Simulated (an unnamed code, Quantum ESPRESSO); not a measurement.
# KI (Fm-3m): modes at Γ and the response to a field, part 2 of 3

Wanted: the vibrations of KI (Fm-3m) at Γ, by two programs.

Quantum ESPRESSO 7.5; DFT LDA, scalar-relativistic, plane waves, PseudoDojo norm-conserving pseudopotentials.

So far. Step 2 (A first look): A gap of 3.6 eV opens on this mesh, so the crystal is taken as an insulator; the start stands at -1.3 GPa. Step 4 (Self-consistent run for the response): The cell stands at -0.0030 GPa, close enough for phonons. The relaxed cell has a = 6.817 Å (conventional setting).

### Step 5. Linear response at Γ

At q = 0 one unit cell holds all displacements; symmetry groups them into irreducible representations that are solved one by one. The response to a field gives ε∞ and the Born charges, which polar modes need.

Contents of ph.in:

```
phonons
&INPUTPH
  prefix = 'x'
  outdir = './tmp'
  fildyn = 'g.dyn'
  tr2_ph = 1.0d-18
  epsil  = .true.
/
0.000000000000 0.000000000000 0.000000000000
```

Run with:

```sh
OMP_NUM_THREADS=1 mpirun -n 2 ph.x -nk 2 -in ph.in > ph.out
```

The program printed:

```text
[banners, grids, parts of the stress and lines that vanish by symmetry left out]
[banner, memory and clock lines left out]
Program PHONON v.7.5

     ./tmp/x.save/

     IMPORTANT: XC functional enforced from input :
     Exchange-correlation= PW
                           (   1   4   0   0   0   0   0)
     Any further DFT definition will be discarded
     Please, verify this is what you really want

     G-vector sticks info

     Reading collected, re-writing distributed wavefunctions in ./tmp/

     Number and degeneracy of irreps per q-point
       N         xq(1)         xq(2)         xq(3)   N irreps
       1   0.000000000   0.000000000   0.000000000       2
        3   3

     Calculation of q =    0.0000000   0.0000000   0.0000000

     phonons

     bravais-lattice index     =            2
     lattice parameter (alat)  =      12.8824  a.u.
     unit-cell volume          =     534.4733 (a.u.)^3
     number of atoms/cell      =            2
     number of atomic types    =            2
     kinetic-energy cut-off    =      72.0000  Ry
     charge density cut-off    =     288.0000  Ry
     convergence threshold     =      1.0E-18
     beta                      =       0.7000
     number of iterations used =            4
     Exchange-correlation= PW
                           (   1   4   0   0   0   0   0)

     celldm(1)=   12.88236  celldm(2)=    0.00000  celldm(3)=    0.00000
     celldm(4)=    0.00000  celldm(5)=    0.00000  celldm(6)=    0.00000

     crystal axes: (cart. coord. in units of alat)
               a(1) = ( -0.5000  0.0000  0.5000 )
               a(2) = (  0.0000  0.5000  0.5000 )
               a(3) = ( -0.5000  0.5000  0.0000 )

     reciprocal axes: (cart. coord. in units 2 pi/alat)
               b(1) = ( -1.0000 -1.0000  1.0000 )
               b(2) = (  1.0000  1.0000  1.0000 )
               b(3) = ( -1.0000  1.0000 -1.0000 )

     Atoms inside the unit cell:

     Cartesian axes

     site n.  atom      mass           positions (alat units)
        1  K      39.0983   tau(    1) = (    0.00000    0.00000    0.00000  )
        2  I     126.9045   tau(    2) = (   -0.50000    0.50000    0.50000  )

     Computing dynamical matrix for
                    q = (   0.0000000   0.0000000   0.0000000 )

     49 Sym.Ops. (with q -> -q+G )

     G cutoff = 1210.6635  (  44039 G-vectors)     FFT grid: ( 50, 50, 50)
     number of k points=    16
                       cart. coord. in units 2pi/alat
        k(    1) = (   0.0000000   0.0000000   0.0000000), wk =   0.0092593
        k(    2) = (  -0.1666667   0.1666667  -0.1666667), wk =   0.0740741
        k(    3) = (  -0.3333333   0.3333333  -0.3333333), wk =   0.0740741
        [... further k-points left out ...]

     PseudoPot. # 1 for K  read from file:
     ./pseudo/K.upf
     Pseudo is Norm-conserving + core correction, Zval =  9.0
     Using radial grid of 2170 points,  6 beta functions with:
                l(1) =   0
                l(2) =   0
                l(3) =   1
                l(4) =   1
                l(5) =   2
                l(6) =   2

     PseudoPot. # 2 for I  read from file:
     ./pseudo/I.upf
     Pseudo is Norm-conserving + core correction, Zval =  7.0
     Using radial grid of 1182 points,  6 beta functions with:
                l(1) =   0
                l(2) =   0
                l(3) =   1
                l(4) =   1
                l(5) =   2
                l(6) =   2

     Mode symmetry, O_h (m-3m)  point group:

     Electric field:
     Dielectric constant
     Born effective charges as d Force / d E

     Atomic displacements:
     There are    2 irreducible representations

     Representation     1      3 modes -  To be done

     Representation     2      3 modes -  To be done

     Alpha used in Ewald sum =   2.8000

     Electric Fields Calculation

      iter #   1   av.it.:   6.9
      thresh= 1.000E-02 alpha_mix =  0.700 |ddv_scf|^2 =  7.173E-08

      iter #   2   av.it.:  12.4
      thresh= 2.678E-05 alpha_mix =  0.700 |ddv_scf|^2 =  8.151E-09

      iter #   3   av.it.:  12.2
      thresh= 9.028E-06 alpha_mix =  0.700 |ddv_scf|^2 =  4.031E-11

      iter #   4   av.it.:  12.7
      thresh= 6.349E-07 alpha_mix =  0.700 |ddv_scf|^2 =  6.410E-12

      iter #   5   av.it.:  12.3
      thresh= 2.532E-07 alpha_mix =  0.700 |ddv_scf|^2 =  5.920E-14

      iter #   6   av.it.:  12.4
      thresh= 2.433E-08 alpha_mix =  0.700 |ddv_scf|^2 =  6.717E-17

      iter #   7   av.it.:  12.8
      thresh= 8.195E-10 alpha_mix =  0.700 |ddv_scf|^2 =  4.526E-18

      iter #   8   av.it.:  12.4
      thresh= 2.128E-10 alpha_mix =  0.700 |ddv_scf|^2 =  3.249E-20

     End of electric fields calculation

          Dielectric constant in cartesian axis

          (       3.133807977       0.000000000       0.000000000 )
          (       0.000000000       3.133807977      -0.000000000 )
          (       0.000000000      -0.000000000       3.133807977 )

          Effective charges (d Force / dE) in cartesian axis without acoustic sum rule applied (asr)

           atom    1  K     Mean Z*:        1.10579
      Ex  (        1.10579        0.00000        0.00000 )
      Ey  (        0.00000        1.10579       -0.00000 )
      Ez  (        0.00000       -0.00000        1.10579 )
           atom    2  I     Mean Z*:       -1.10981
      Ex  (       -1.10981       -0.00000        0.00000 )
      Ey  (       -0.00000       -1.10981        0.00000 )
      Ez  (        0.00000       -0.00000       -1.10981 )

          Effective charges Sum: Mean:       -0.00403
             -0.00403        0.00000        0.00000
              0.00000       -0.00403       -0.00000
              0.00000       -0.00000       -0.00403

          Effective charges (d Force / dE) in cartesian axis with asr applied:
           atom    1  K     Mean Z*:        1.10780
      E*x (        1.10780        0.00000       -0.00000 )
      E*y (        0.00000        1.10780       -0.00000 )
      E*z (        0.00000       -0.00000        1.10780 )
           atom    2  I     Mean Z*:       -1.10780
      E*x (       -1.10780       -0.00000        0.00000 )
      E*y (       -0.00000       -1.10780        0.00000 )
      E*z (        0.00000        0.00000       -1.10780 )

     Representation #   1 modes #   1   2   3

     Self-consistent Calculation

      iter #   1   av.it.:   5.8
      thresh= 1.000E-02 alpha_mix =  0.700 |ddv_scf|^2 =  4.733E-08

      iter #   2   av.it.:  12.6
      thresh= 2.175E-05 alpha_mix =  0.700 |ddv_scf|^2 =  6.278E-09

      iter #   3   av.it.:  12.5
      thresh= 7.923E-06 alpha_mix =  0.700 |ddv_scf|^2 =  6.517E-11

      iter #   4   av.it.:  13.0
      thresh= 8.073E-07 alpha_mix =  0.700 |ddv_scf|^2 =  4.490E-12

      iter #   5   av.it.:  12.8
      thresh= 2.119E-07 alpha_mix =  0.700 |ddv_scf|^2 =  3.025E-14

      iter #   6   av.it.:  12.7
      thresh= 1.739E-08 alpha_mix =  0.700 |ddv_scf|^2 =  2.197E-16

[...]
End of self-consistent calculation

     Convergence has been achieved

     Representation #   2 modes #   4   5   6

     Self-consistent Calculation

[...]
iter #   2   av.it.:  13.1
      thresh= 5.854E-05 alpha_mix =  0.700 |ddv_scf|^2 =  6.558E-08

      iter #   3   av.it.:  12.8
      thresh= 2.561E-05 alpha_mix =  0.700 |ddv_scf|^2 =  4.437E-10

      iter #   4   av.it.:  12.7
      thresh= 2.106E-06 alpha_mix =  0.700 |ddv_scf|^2 =  1.262E-11

      iter #   5   av.it.:  12.8
      thresh= 3.553E-07 alpha_mix =  0.700 |ddv_scf|^2 =  2.849E-13

      iter #   6   av.it.:  12.8
      thresh= 5.338E-08 alpha_mix =  0.700 |ddv_scf|^2 =  7.548E-16

      iter #   7   av.it.:  12.7
      thresh= 2.747E-09 alpha_mix =  0.700 |ddv_scf|^2 =  2.153E-17

      iter #   8   av.it.:  12.8
      thresh= 4.640E-10 alpha_mix =  0.700 |ddv_scf|^2 =  1.623E-20

     End of self-consistent calculation

     Convergence has been achieved

     Number of q in the star =    1
     List of q in the star:
          1   0.000000000   0.000000000   0.000000000

          Dielectric constant in cartesian axis

          (       3.133807977       0.000000000       0.000000000 )
          (       0.000000000       3.133807977      -0.000000000 )
          (       0.000000000      -0.000000000       3.133807977 )

          Effective charges (d Force / dE) in cartesian axis without acoustic sum rule applied (asr)

           atom    1  K     Mean Z*:        1.10579
      Ex  (        1.10579        0.00000        0.00000 )
      Ey  (        0.00000        1.10579       -0.00000 )
      Ez  (        0.00000       -0.00000        1.10579 )
           atom    2  I     Mean Z*:       -1.10981
      Ex  (       -1.10981       -0.00000        0.00000 )
      Ey  (       -0.00000       -1.10981        0.00000 )
      Ez  (        0.00000       -0.00000       -1.10981 )

          Effective charges Sum: Mean:       -0.00403
             -0.00403        0.00000        0.00000
              0.00000       -0.00403       -0.00000
              0.00000       -0.00000       -0.00403

          Effective charges (d Force / dE) in cartesian axis with asr applied:
           atom    1  K     Mean Z*:        1.10780
      E*x (        1.10780        0.00000       -0.00000 )
      E*y (        0.00000        1.10780       -0.00000 )
      E*z (        0.00000       -0.00000        1.10780 )
           atom    2  I     Mean Z*:       -1.10780
      E*x (       -1.10780       -0.00000        0.00000 )
      E*y (       -0.00000       -1.10780        0.00000 )
      E*z (        0.00000        0.00000       -1.10780 )

     Diagonalizing the dynamical matrix

     q = (    0.000000000   0.000000000   0.000000000 )

 **************************************************************************
     freq (    1) =       0.014347 [THz] =       0.478567 [cm-1]
     freq (    2) =       0.014347 [THz] =       0.478567 [cm-1]
     freq (    3) =       0.014347 [THz] =       0.478567 [cm-1]
     freq (    4) =       3.441265 [THz] =     114.788242 [cm-1]
     freq (    5) =       3.441265 [THz] =     114.788242 [cm-1]
     freq (    6) =       3.441265 [THz] =     114.788242 [cm-1]
 **************************************************************************

     Mode symmetry, O_h (m-3m)  point group:

     freq (   1-   3) =          0.5  [cm-1]   --> T_1u G_15  G_4- I
     freq (   4-   6) =        114.8  [cm-1]   --> T_1u G_15  G_4- I
```

This step gave:

```
miss of the charge sum rule                                       : 0.004020 e
largest acoustic frequency at the zone centre before the sum rule : 0.48 cm⁻¹
highest optical zone-centre mode (no LO-TO term)                  : 114.8 cm⁻¹
lowest optical zone-centre mode                                   : 114.8 cm⁻¹
mean high-frequency dielectric constant                           : 3.134
largest Born charge in size (third of the trace)                  : 1.110 e
```

Born charge (rows field, columns displacement), before the sum rule (e), principal values of the symmetric part by kind of site:

| atom | atoms with these values | low | middle | high | mean |
| --- | --- | --- | --- | --- | --- |
| K1 | 1 | 1.11 | 1.11 | 1.11 | 1.11 |
| I2 | 1 | -1.11 | -1.11 | -1.11 | -1.11 |

In full for I2:

```
-1.11  0.00  0.00
 0.00 -1.11  0.00
 0.00  0.00 -1.11
```

High-frequency dielectric tensor:

```
3.13 0.00 0.00
0.00 3.13 0.00
0.00 0.00 3.13
```

The acoustic modes at Γ come out as far as 0.5 cm⁻¹ from zero, where they should vanish, a small numerical error; the Born charges miss their sum rule by 0.0040 e, which is good.

### Step 6. Modes with the sum rule

A rigid shift of the crystal must cost nothing, but grids and finite bases break this; the acoustic sum rule is imposed before the matrix is diagonalised again. With Born charges the intensities follow, and the static dielectric tensor.

Contents of dynmat.in:

```
&INPUT
  fildyn = 'g.dyn'
  asr    = 'simple'
  fileig = 'dynmat.eig'
  lperm  = .true.
/
```

Run with:

```sh
dynmat.x -in dynmat.in > dynmat.out
```

The program printed:

```text
[banner, memory and clock lines left out]
Program DYNMAT v.7.5

     Reading Dynamical Matrix from file g.dyn
     ...Force constants read
     ...epsilon and Z* read
     A direction for q was not specified:TO-LO splitting will be absent

     Polarizability (A^3 units)
     multiply by 0.584362 for Clausius-Mossotti correction
        13.448533    0.000000    0.000000
         0.000000   13.448533   -0.000000
         0.000000   -0.000000   13.448533

     IR activities are in (D/A)^2/amu units

# mode   [cm-1]    [THz]      IR
    1     -0.00   -0.0000    0.0000
    2     -0.00   -0.0000    0.0000
    3      0.00    0.0000    0.0000
    4    114.79    3.4412    0.9473
    5    114.79    3.4412    0.9473
    6    114.79    3.4412    0.9473

Electronic dielectric permittivity tensor (relative, adimensional)
         3.133808    0.000000    0.000000
         0.000000    3.133808   -0.000000
         0.000000   -0.000000    3.133808

 ... with zone-center polar mode contributions
         5.069884    0.000000    0.000000
         0.000000    5.069884   -0.000000
         0.000000   -0.000000    5.069884
```

This step gave:

```yaml
mean_static_dielectric_constant: 5.070
```

Unit eigenvectors of the mass-weighted matrix after the sum rule; no LO-TO term. Modes at Γ, with each element's share of the kinetic energy:

| mode | frequency (cm⁻¹) | symmetry | K % | I % |
| --- | --- | --- | --- | --- |
| 1 | 0.0 | acoustic | 24 | 76 |
| 2 | 0.0 | acoustic | 24 | 76 |
| 3 | 0.0 | acoustic | 24 | 76 |
| 4 | 114.8 | T1u | 76 | 24 |
| 5 | 114.8 | T1u | 76 | 24 |
| 6 | 114.8 | T1u | 76 | 24 |

Displacements in mode 5 (114.8 cm⁻¹), the largest set to 1:
```
K1   0.00  0.49  1.00
I2   0.00 -0.15 -0.31
```

Degenerate modes summed, no LO-TO term. Lines of the infrared spectrum (strongest = 100):

| position (cm⁻¹) | lines merged | label | IR intensity, relative |
| --- | --- | --- | --- |
| 115 | 3 | T1u | 100 |

Static dielectric tensor (ions relaxed, fixed cell):

```
5.07 0.00 0.00
0.00 5.07 0.00
0.00 0.00 5.07
```

The rule moves no optical mode by more than 0.1 cm⁻¹.

### Step 7. Sum rules set otherwise (asr crystal)

The rule can be imposed in more than one way; the choices should agree where the raw error is small.

Contents of dynmat.in:

```
&INPUT
  fildyn = 'g.dyn'
  asr    = 'crystal'
  fileig = 'dynmat.eig'
  lperm  = .true.
/
```

Run with:

```sh
dynmat.x -in dynmat.in > dynmat.out
```

The program printed:

```text
[banner, memory and clock lines left out]
Program DYNMAT v.7.5

     Reading Dynamical Matrix from file g.dyn
     ...Force constants read
     ...epsilon and Z* read
     Acoustic Sum Rule: || Z*(ASR) - Z*(orig)|| =    4.932090E-03
     Acoustic Sum Rule: ||dyn(ASR) - dyn(orig)||=    3.430018E-06
     A direction for q was not specified:TO-LO splitting will be absent

     Polarizability (A^3 units)
     multiply by 0.584362 for Clausius-Mossotti correction
        13.448533    0.000000    0.000000
         0.000000   13.448533   -0.000000
         0.000000   -0.000000   13.448533

     IR activities are in (D/A)^2/amu units

# mode   [cm-1]    [THz]      IR
    1     -0.00   -0.0000    0.0000
    2      0.00    0.0000    0.0000
    3      0.00    0.0000    0.0000
    4    114.79    3.4412    0.9473
    5    114.79    3.4412    0.9473
    6    114.79    3.4412    0.9473

Electronic dielectric permittivity tensor (relative, adimensional)
         3.133808    0.000000    0.000000
         0.000000    3.133808   -0.000000
         0.000000   -0.000000    3.133808

 ... with zone-center polar mode contributions
         5.069837    0.000000   -0.000000
         0.000000    5.069837   -0.000000
        -0.000000   -0.000000    5.069837
```

Zone-centre frequencies as printed; negative means imaginary. Modes:

| mode | frequency (cm⁻¹) |
| --- | --- |
| 1 | 0 |
| 2 | 0 |
| 3 | 0 |
| 4 | 114.8 |
| 5 | 114.8 |
| 6 | 114.8 |

Against the first rule no mode moves by more than 0.1 cm⁻¹.

### Step 8. Sum rules set otherwise: a sum rule for molecules or wires on a crystal

This rule also removes rotations, which suits wires and not a crystal; it is tried to see the harm.

Contents of dynmat.in:

```
&INPUT
  fildyn = 'g.dyn'
  asr    = 'one-dim'
  fileig = 'dynmat.eig'
  lperm  = .true.
/
```

Run with:

```sh
dynmat.x -in dynmat.in > dynmat.out
```

The program printed:

```text
[banner, memory and clock lines left out]
Program DYNMAT v.7.5

     Reading Dynamical Matrix from file g.dyn
     ...Force constants read
     ...epsilon and Z* read
asr rotation axis in 1D system=    3
     Acoustic Sum Rule: || Z*(ASR) - Z*(orig)|| =    1.566675E+00
     Acoustic Sum Rule: ||dyn(ASR) - dyn(orig)||=    5.961498E-02
     A direction for q was not specified:TO-LO splitting will be absent

     Polarizability (A^3 units)
     multiply by 0.584362 for Clausius-Mossotti correction
        13.448533    0.000000    0.000000
         0.000000   13.448533   -0.000000
         0.000000   -0.000000   13.448533

     IR activities are in (D/A)^2/amu units

# mode   [cm-1]    [THz]      IR
    1     -0.00   -0.0000    0.0000
    2     -0.00   -0.0000    0.0000
    3     -0.00   -0.0000    0.0000
    4      0.00    0.0000    0.0000
    5    114.79    3.4412    0.9473
    6    114.79    3.4412    0.9473

Electronic dielectric permittivity tensor (relative, adimensional)
         3.133808    0.000000    0.000000
         0.000000    3.133808   -0.000000
         0.000000   -0.000000    3.133808

 ... with zone-center polar mode contributions
         4.101823   -0.968015    0.000000
        -0.968015    4.101823   -0.000000
         0.000000   -0.000000    5.069837
```

The run ended normally, but on settings that are not sound.

The fault: a sum rule for molecules or wires on a crystal; 1 optical mode is projected out to zero frequency, as if it were a rotation, and the static dielectric tensor is spoilt.

For a crystal the rule has to be 'simple' or 'crystal'.

Zone-centre frequencies as printed; negative means imaginary. Modes:

| mode | frequency (cm⁻¹) |
| --- | --- |
| 1 | 0 |
| 2 | 0 |
| 3 | 0 |
| 4 | 0 |
| 5 | 114.8 |
| 6 | 114.8 |

### Step 9. Modes along a direction of q (1 0 0)

A longitudinal polar mode sets up a macroscopic field that stiffens it; the term hangs on the direction from which q goes to zero.

Contents of dynmat.in:

```
&INPUT
  fildyn = 'g.dyn'
  asr    = 'simple'
  fileig = 'dynmat.eig'
  q(1)   = 1.0
  q(2)   = 0.0
  q(3)   = 0.0
/
```

Run with:

```sh
dynmat.x -in dynmat.in > dynmat.out
```

The program printed:

```text
[banner, memory and clock lines left out]
Program DYNMAT v.7.5

     Reading Dynamical Matrix from file g.dyn
     ...Force constants read
     ...epsilon and Z* read

     Polarizability (A^3 units)
     multiply by 0.584362 for Clausius-Mossotti correction
        13.448533    0.000000    0.000000
         0.000000   13.448533   -0.000000
         0.000000   -0.000000   13.448533

     IR activities are in (D/A)^2/amu units

# mode   [cm-1]    [THz]      IR
    1     -0.00   -0.0000    0.0000
    2      0.00    0.0000    0.0000
    3      0.00    0.0000    0.0000
    4    114.79    3.4412    0.9473
    5    114.79    3.4412    0.9473
    6    146.00    4.3769    0.9473
```

Numbers from this step:

```yaml
highest_mode_moved_by_the_lo_to_term: 146 cm⁻¹
```

Zone-centre frequencies as printed; negative means imaginary. Modes:

| mode | frequency (cm⁻¹) |
| --- | --- |
| 1 | 0 |
| 2 | 0 |
| 3 | 0 |
| 4 | 114.8 |
| 5 | 114.8 |
| 6 | 146 |

The field moves one mode, from 115 to 146 cm⁻¹; the others stay.

(Part 2 of 3 ends here.)

[Host names and launcher messages were left out of these logs when they were recorded.]

[Logs are printed without paths, hosts, clocks, repeated set-up lines and the standing remarks that a program may print on its own settings, such as how far it seeks lower states.]

[Hosts, paths, dates, database ids (printed as entryN), source tags and the programs' standing remarks are cut or masked in the printed files.]
